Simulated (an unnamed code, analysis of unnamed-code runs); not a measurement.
# The vacancy V_F (F centre) in LiF (Fm-3m) at charge 0, part 2 of 2

Aim: the structure, spin and electronic states of V_F (F centre) in LiF (Fm-3m) with charge 0. The model is a cell of 64 host atoms with 1 F taken out.

unnamed code; plane-wave PAW DFT, PBE; relaxation and single points of a defect supercell.

So far: The starting structure; Relaxing the atoms, PBE.

## Step 3: Single point on the relaxed structure

Level of this step: plane-wave PAW DFT, PBE; single point of a neutral defect supercell on the structure relaxed with PBE (unnamed code).

This run also reports how far each state near the gap is spread, and the spin density at the nuclei.

The input, q0_M1.point/input.yaml:

```yaml
crystal:
  checkpoint: "../q0_M1.relax_smeared.run"
  host: checkpoint
basis:
  ecutwfc: 420
  xc_grid: 2
hamiltonian:
  xc: pbe
kpoints:
  mp_grid: { grid: [1, 1, 1] }
magnetization:
  spin_polarized: true
  initial_magnetization: 1
  spin_locking: { lock_magnetization: hard }
scf:
  occupations: { method: fermi_dirac, width: 0.01 }
  max_iter: 80
output:
  forces: true
  eigenvalues: true
  charged_corrections:
    epsilon: 2.05
    static_epsilon: 11.08
    defect_position: [0.25, 0.5, 0.5]
  eigenstates: { localisation: true }
  populations: true
  efg: {}
  band_densities: [{ bands: [v1, v1] }, { bands: [c1, c1] }]
  write_density: true
  write_potential: true
  volumetric_format: npy
checkpoint:
  read: "../q0_M1.relax_smeared.run"
  write: "../q0_M1.point.run"
  compress: false
  write_wavefunctions: false
  write_every: 100000
```

On the command line:

```console
> dft run input.yaml --threads 4 --pin off --max-ram 7536MiB --backend cpu --events-out ev --progress --plain --runs-dir out
```

Numbers of over 12 decimals in the logs are rounded to 6 here.

The log of the run:

```text
[...]
Warning: at least one further symmetry operation maps every atom of the structure, as the run holds it, onto an atom to within 2.04e-5 (fractional), and is not used: no operation is sought that the atoms, as the run holds them, miss by more than 2.00e-5, [...]
crystal.checkpoint: the structure is that of <dir>, a `relax` run, at its step 4: its result, under pbe at a charge of 0 e; 63 atoms read, 0 with a starting moment; crystal.structure_sha256 for this input is
[...]
Crystal: 63 atoms, lattice volume = 538.353 Å³
Basis set: ecut = 420 eV, 10443 PW (Γ), exchange–correlation on 120×120×120 points (8 copies of the dense FFT grid, shifted against one another)
Bands: 220, of which v1, the nominal top of the filled ones, is band 157 counted from 1 (156 counted from 0)
Symmetry: 1 space group operations
[...]
k-points: 1
[...]
Starting moments: Σ|m| = 1 μB on 63 of 63 sites; this step starts from the density that it was given
[...]
SCF iter   1: F=—  HF=-31704.773992 eV  |F-HF|=—  |Δ(HF+E_count)|=         —  Δρ=1.34e-6 (↑1.28e-6 ↓1.34e-6)  dr2=2.47e-8  dr2_m=4.03e-11  M=1.000 μB ∫|m|=1.013 μB  β_m=0.30  ethr=2.50e-11  ⟨swp⟩=4.0  Hψ=1048  notcnv=0
[...]
SCF iter   2: F=-31704.773992 eV  HF=-31704.773992 eV  |F-HF|=1.13e-8  |Δ(HF+E_count)|=   9.42e-9  Δρ=1.01e-6 (↑9.66e-7 ↓1.01e-6)  dr2=1.55e-8  dr2_m=2.28e-11  M=1.000 μB ∫|m|=1.013 μB  ethr=7.90e-12  ⟨swp⟩=5.5  Hψ=1507  notcnv=0
SCF 1 converged in 2 iterations: F = -31704.773992 eV  dr2 = 1.55e-8
[...]
SCF converged after 2 iterations
Magnetization: 1.0000 μB (157.0000 up, 156.0000 down)
Absolute magnetization: 1.0139 μB (∫|ρ↑−ρ↓|, with the PAW one-centre terms)
[...]
Per-site moments (μB) at R_I (Å): [(9.669073433869201e-5, 0.837626), (0.00019931, 0.837514), (0.000397959, 0.834385), [... 60 left out ...]
Free energy (F): -31704.773992 eV
[...]
Internal energy: -31704.773992 eV  (E = F + TS)
E sigma→0 (E₀):  -31704.773992 eV
Fermi energy:    7.252339 (↑ 8.092930, ↓ 4.328001) eV
[...]
--- Forces (eV/Å), atoms counted from 1 ---
  atom   1  Li     0.00005343     0.00009889     0.00015144
  atom   2  Li     0.00039668     0.00052199     0.00068961
  [... 9 atoms left out ...]
  atom  12  Li     0.00006641     0.00123820     0.00025479
  [... 6 atoms left out ...]
  atom  19  Li    -0.00020744    -0.00003830     0.00128724
  [... 4 atoms left out ...]
  atom  24  F     -0.00013567     0.00097038    -0.00082776
  atom  25  Li     0.00100474     0.00023192     0.00006314
  [... 1 atom left out ...]
  atom  27  Li    -0.00000522     0.00015695    -0.00136543
  atom  28  Li    -0.00006990    -0.00091985     0.00000523
  atom  29  F     -0.00107278     0.00012022     0.00085405
  atom  30  F     -0.00102326     0.00090669    -0.00028142
  atom  31  F      0.00004839     0.00091230     0.00099963
  [... 24 atoms left out ...]
  atom  56  Li    -0.00104344     0.00010440     0.00019678
  [... 7 atoms left out ...]
  max |Σ_I F_I| component: 1.60e-3 eV/Å
--- PAW observables at the nuclei: V_zz in 10²¹ V/m², potentials from the cell's mean, atoms counted from 1 ---
  [... 22 lines on atoms farther from the defect left out ...]
  atom  12  Li V_zz =    -0.020064   η = 0.0021   by run symmetry: allowed
            electrostatic potential = -166.506715 V   contact ρ = 94.475046 e/Å³   contact ρ_s (e/Å³): all electrons +0.144279, valence +0.139114
  [... 12 lines on atoms farther from the defect left out ...]
  atom  19  Li V_zz =    -0.020097   η = 0.0006   by run symmetry: allowed
[...]
atom  24  F  V_zz =    +0.172246   η = 0.7149   by run symmetry: allowed
[...]
atom  25  Li V_zz =    -0.020077   η = 0.0016   by run symmetry: allowed
[...]
atom  27  Li V_zz =    -0.020052   η = 0.0014   by run symmetry: allowed
[...]
atom  28  Li V_zz =    -0.020042   η = 0.0035   by run symmetry: allowed
[...]
atom  29  F  V_zz =    +0.172387   η = 0.7153   by run symmetry: allowed
[...]
atom  30  F  V_zz =    +0.172388   η = 0.7128   by run symmetry: allowed
[...]
atom  31  F  V_zz =    +0.172317   η = 0.7164   by run symmetry: allowed
[...]
atom  56  Li V_zz =    -0.020021   η = 0.0034   by run symmetry: allowed
[...]
--- Band table (eV) ---
[...]
--- Löwdin populations: 63 sites ---
  site symbol       q [e]    m [muB]
     0     Li      2.2195     0.0014
     1     Li      2.2193     0.0016
  [... 9 atoms left out ...]
    11     Li      2.2907     0.0972
  [... 6 atoms left out ...]
    18     Li      2.2907     0.0972
  [... 4 atoms left out ...]
    23      F      7.7269     0.0092
    24     Li      2.2907     0.0973
  [... 1 atom left out ...]
    26     Li      2.2907     0.0972
    27     Li      2.2907     0.0973
    28      F      7.7269     0.0092
    29      F      7.7269     0.0092
    30      F      7.7269     0.0092
  [... 24 atoms left out ...]
    55     Li      2.2907     0.0972
  [... 7 atoms left out ...]
  spilling = 0.006507 (of n_electrons = 313.000000)
--- Band densities, each state counted as filled ---
  window                                       electrons  max residual (eV)  cut levels
  bands: [v1, v1]                    1.000000 + 1.000000             9.4e-5           0
  bands: [c1, c1]                    1.000000 + 1.000000             4.3e-5           0
```

Wall time 10 s (4 threads of Arm Neoverse V2, shared host); peak memory 0.88 GiB; 37 s of CPU time.

States next to the filling edge at the first k-point, on the run's own zero (eigenstates.tsv). The participation number counts the atoms that a state is spread over, of 63; bands count from 0.

| spin | band | energy (eV) | occupation | participation | largest share on | share |
| --- | --- | --- | --- | --- | --- | --- |
| down | 150 | 0.414 | 1.00 | 19.1 | F6 | 0.06 |
| down | 151 | 0.414 | 1.00 | 19.1 | F37 | 0.06 |
| down | 152 | 0.414 | 1.00 | 17.5 | F44 | 0.06 |
| down | 153 | 0.593 | 1.00 | 32.7 | F13 | 0.04 |
| down | 154 | 0.593 | 1.00 | 32.8 | F47 | 0.04 |
| down | 155 | 0.593 | 1.00 | 32.7 | F5 | 0.04 |
| down | 156 | 8.052 | 0.00 | 12.5 | Li12 | 0.11 |
| down | 157 | 9.863 | 0.00 | 57.7 | Li12 | 0.03 |
| down | 158 | 11.283 | 0.00 | 45.1 | F37 | 0.03 |
| down | 159 | 11.283 | 0.00 | 48.1 | F47 | 0.03 |
| down | 160 | 11.283 | 0.00 | 48.1 | F13 | 0.03 |
| up | 151 | 0.409 | 1.00 | 17.4 | F6 | 0.08 |
| up | 152 | 0.409 | 1.00 | 17.4 | F47 | 0.07 |
| up | 153 | 0.588 | 1.00 | 32.6 | F13 | 0.04 |
| up | 154 | 0.588 | 1.00 | 32.6 | F47 | 0.04 |
| up | 155 | 0.588 | 1.00 | 32.6 | F5 | 0.04 |
| up | 156 | 6.452 | 1.00 | 9.7 | Li12 | 0.13 |
| up | 157 | 9.733 | 0.00 | 61.1 | F38 | 0.02 |
| up | 158 | 10.934 | 0.00 | 17.7 | Li19 | 0.14 |
| up | 159 | 10.934 | 0.00 | 18.5 | Li12 | 0.12 |
| up | 160 | 10.934 | 0.00 | 18.5 | Li25 | 0.12 |
| up | 161 | 11.264 | 0.00 | 51.2 | F45 | 0.03 |

Under PBE at the zone centre alone, the highest filled state is spin up, spread over 10 of 63 atoms, and the lowest empty one, 1.60 eV above it, is spin down, spread over 13 of 63 atoms.

Valence electrons by atom (Löwdin), nearest atoms first, with the excess over far atoms of the same element, which can also hold differences between inequivalent host sites (the log counts sites from 0):

| atom | distance from the centre (Å) | electrons | excess |
| --- | --- | --- | --- |
| Li28 | 2.08 | 2.291 | 0.071 |
| Li25 | 2.08 | 2.291 | 0.071 |
| Li27 | 2.08 | 2.291 | 0.071 |
| Li19 | 2.09 | 2.291 | 0.071 |
| Li56 | 2.09 | 2.291 | 0.071 |
| Li12 | 2.09 | 2.291 | 0.071 |
| F30 | 2.88 | 7.727 | 0.002 |
| F31 | 2.88 | 7.727 | 0.002 |

The atoms' spheres hold 0.20 of the 1 μB, none over 0.02 μB.

Contact couplings A = (2/3) μ0 ge μB gN μN ρs / (2S h), for each element's most abundant magnetic isotope:

| atom | isotope | distance from the centre (Å) | contact spin density (e/Å³) | A (MHz) |
| --- | --- | --- | --- | --- |
| F21 | 19F | 2.88 | 0.206 | 128.2 |
| F30 | 19F | 2.88 | 0.206 | 128.2 |
| F24 | 19F | 2.88 | 0.206 | 128.2 |
| F45 | 19F | 2.89 | 0.206 | 128.2 |
| F8 | 19F | 2.89 | 0.206 | 128.2 |
| F16 | 19F | 2.89 | 0.206 | 128.2 |
| F61 | 19F | 2.88 | 0.206 | 128.2 |
| F60 | 19F | 2.89 | 0.206 | 128.2 |
| F14 | 19F | 2.89 | 0.206 | 128.2 |
| F52 | 19F | 2.89 | 0.206 | 128.2 |

Spin density in the ac plane at fractional y = 0.500, through the centre, with atoms of Li and F within 0.45 Å of it.

Values in e/Å³, 12 rows by 16 columns, each cell a mean:
```
0.000 0.000 0.000 0.000 0.000 0.000 0.000 0.000 0.000 0.000 0.000 0.000 0.000 0.000 0.000 0.000
0.000 0.000 0.000 0.001 0.001 0.000 0.000 0.000 0.001 0.001 0.001 0.000 0.000 0.000 0.001 0.001
0.010 0.002 0.000 0.004 0.007 0.000 0.000 0.008 0.008 0.002 0.001 0.000 0.000 0.000 0.001 0.005
0.016 0.003 0.008 0.016 0.018 0.012 0.004 0.011 0.009 0.000 0.000 0.000 0.000 0.000 0.000 0.002
0.002 0.014 0.035 0.053 0.057 0.043 0.022 0.005 0.000 0.000 0.000 0.000 0.000 0.000 0.000 0.000
0.006 0.029 0.059 0.079 0.083 0.068 0.042 0.012 0.006 0.002 0.000 0.000 0.000 0.000 0.001 0.006
0.005 0.026 0.054 0.074 0.078 0.064 0.038 0.010 0.003 0.001 0.000 0.000 0.000 0.000 0.001 0.003
0.001 0.009 0.026 0.042 0.046 0.034 0.015 0.003 0.000 0.000 0.000 0.000 0.000 0.000 0.000 0.000
0.023 0.003 0.004 0.008 0.011 0.006 0.001 0.016 0.012 0.000 0.000 0.000 0.000 0.000 0.000 0.003
0.003 0.001 0.000 0.003 0.006 0.000 0.000 0.002 0.004 0.002 0.001 0.000 0.000 0.000 0.001 0.004
0.000 0.000 0.000 0.000 0.000 0.000 0.000 0.000 0.001 0.001 0.000 0.000 0.000 0.000 0.001 0.001
0.000 0.000 0.000 0.000 0.000 0.000 0.000 0.000 0.000 0.000 0.000 0.000 0.000 0.000 0.000 0.000
```
Columns run along a (8.1 Å), rows up along c (8.1 Å). Atoms in or near the plane, at fractional coordinates: Li at (0.00, 0.00), Li at (0.25, 0.24), F at (0.00, 0.25), F at (0.25, 0.00), Li at (0.99, 0.50), Li at (0.25, 0.76), F at (0.00, 0.75), Li at (0.50, 0.00), Li at (0.75, 0.25), F at (0.50, 0.25), F at (0.75, 0.00), Li at (0.51, 0.50), Li at (0.75, 0.75), F at (0.50, 0.75) and more.

Valence density in the ac plane at fractional y = 0.500, through the centre, with atoms of Li and F within 0.45 Å of it. It is the smooth field of the valence electrons, not physical close to the nuclei.

Values in units of 1e0 e/Å³, 12 rows by 16 columns, each cell a mean:
```
1.9 0.2 0.4 2.9 4.5 1.0 0.1 1.0 2.0 0.2 0.4 3.0 4.5 1.0 0.1 1.1
0.6 0.2 0.1 0.2 0.3 0.1 0.1 0.4 0.6 0.2 0.1 0.2 0.3 0.1 0.1 0.4
7.3 1.4 0.2 2.2 4.1 0.4 0.5 4.7 7.4 1.4 0.2 2.0 3.7 0.3 0.6 4.8
4.4 0.9 0.1 0.8 1.6 0.2 0.3 2.9 4.5 0.9 0.1 1.0 1.9 0.2 0.4 2.9
0.2 0.1 0.1 0.1 0.1 0.1 0.1 0.2 0.3 0.1 0.1 0.4 0.5 0.2 0.1 0.2
3.3 0.2 0.1 0.1 0.1 0.1 0.1 1.6 4.0 0.4 0.5 4.7 7.2 1.4 0.2 2.4
1.8 0.1 0.1 0.1 0.1 0.1 0.1 0.9 2.2 0.2 0.4 3.0 4.6 1.0 0.1 1.3
0.6 0.2 0.1 0.1 0.1 0.1 0.1 0.4 0.6 0.2 0.1 0.2 0.3 0.1 0.1 0.4
7.1 1.4 0.2 1.7 3.3 0.3 0.5 4.6 7.2 1.4 0.2 1.9 3.6 0.3 0.6 4.7
4.6 1.0 0.1 1.3 2.4 0.2 0.4 3.0 4.7 1.0 0.1 1.1 2.0 0.2 0.4 3.1
0.3 0.1 0.1 0.4 0.6 0.2 0.1 0.2 0.3 0.1 0.1 0.4 0.6 0.2 0.1 0.2
3.7 0.3 0.5 4.7 7.3 1.4 0.2 1.9 3.8 0.3 0.5 4.7 7.2 1.4 0.2 2.0
```
Columns run along a (8.1 Å), rows up along c (8.1 Å). Atoms in or near the plane, at fractional coordinates: Li at (0.00, 0.00), Li at (0.25, 0.24), F at (0.00, 0.25), F at (0.25, 0.00), Li at (0.99, 0.50), Li at (0.25, 0.76), F at (0.00, 0.75), Li at (0.50, 0.00), Li at (0.75, 0.25), F at (0.50, 0.25), F at (0.75, 0.00), Li at (0.51, 0.50), Li at (0.75, 0.75), F at (0.50, 0.75) and more.

Electrostatic potential energy in the ac plane at fractional y = 0.500, through the centre, with atoms of Li and F within 0.45 Å of it. With pseudopotentials it is smooth inside the atoms' cores, unlike the true potential.

Ten even steps from '0' (-39 eV) to '9' (8 eV), each cell a mean:
```
35895004985337982028974
68999668998678997579987
99999999999999999999999
78998778999779998789998
04996336894116985348971
02885225882005973137950
14997447995127985358972
79999889999789998789998
99999999999999999999999
68999999998668997579987
25899999986336982017963
25899999985226971017962
47999999997557994248975
89999999999889999899998
99999999999999999899999
36998668997348986568985
02896336893005974247960
02886225882005974237960
37997557997448987568995
99999889999999999899999
88999889998889999899998
46897226996457994248985
14894003984126971007962
```
Columns run along a (8.1 Å; values clipped at the 3rd and 97th percentile), rows up along c (8.1 Å). Atoms in or near the plane, at fractional coordinates: Li at (0.00, 0.00), Li at (0.25, 0.24), F at (0.00, 0.25), F at (0.25, 0.00), Li at (0.99, 0.50), Li at (0.25, 0.76), F at (0.00, 0.75), Li at (0.50, 0.00), Li at (0.75, 0.25), F at (0.50, 0.25), F at (0.75, 0.00), Li at (0.51, 0.50), Li at (0.75, 0.75), F at (0.50, 0.75) and more.

From the caveats of place-levels on the PBE run of this state at the zone centre alone, each cut to its opening words:

- charge 0 (1 μB): its only k-point is the zone centre, where a defect's energies can be off by tenths of an eV or more
- charge 0 (1 μB): flagged: stability check not made

## Step 4: Outcome

```yaml
charge: 0
total_moment: 1.00 μB, locked in the input
energy_gained_in_the_first_finished_relaxation_of_this_state_as_set_up: 0.32 eV, from the randomly displaced start
largest_displacement_from_the_ideal_sites: 0.05 Å
atoms_nearest_to_the_centre: Li 2.08, Li 2.08, Li 2.08, Li 2.09, Li 2.09, Li 2.09 Å
highest_filled_state_at_the_first_k_point: spin up, spread over 10 of 63 atoms
lowest_empty_state_at_the_first_k_point: 1.60 eV above it, spin down, spread over 13 of 63 atoms
largest_contact_hyperfine_coupling: 128 MHz (19F, F21)
```

**Reading.** At charge 0 the cell relaxes by 0.32 eV from its start (a figure that depends in part on that start) in its first finished relaxation; after the last one (PBE) atoms stand up to 0.05 Å from the ideal sites; at the first k-point the highest filled state is spread over 10 of 63 atoms and the lowest empty one lies 1.60 eV above it. place-levels (PBE) holds charge 0 at 1 μB. The energy fell by 0.320 eV from the randomly displaced start; against the sites as typed, Li19 ends farthest off, by 0.05 Å, once the mean shift is taken out. What this leaves open: sampling at the zone centre alone can move energies of charged and open-shell states by tenths of an eV or more in cells of this size; the images are only 8.1 Å apart; PBE makes the gap too small and tends to spread out bound carriers.

[Logs are printed without paths, hosts, clocks, repeated set-up lines and the standing remarks that a program may print on its own settings, such as how far it seeks lower states.]

[Hosts, paths, dates, database ids (printed as entryN), source tags and the programs' standing remarks are cut or masked in the printed files.]

[A defect's name tells the site on which it was built; relaxed atoms can leave that site.]

[For some hosts the program warned that the k-mesh of the response run may be too coarse for force constants and the static dielectric constant; such warnings are not shown here.]
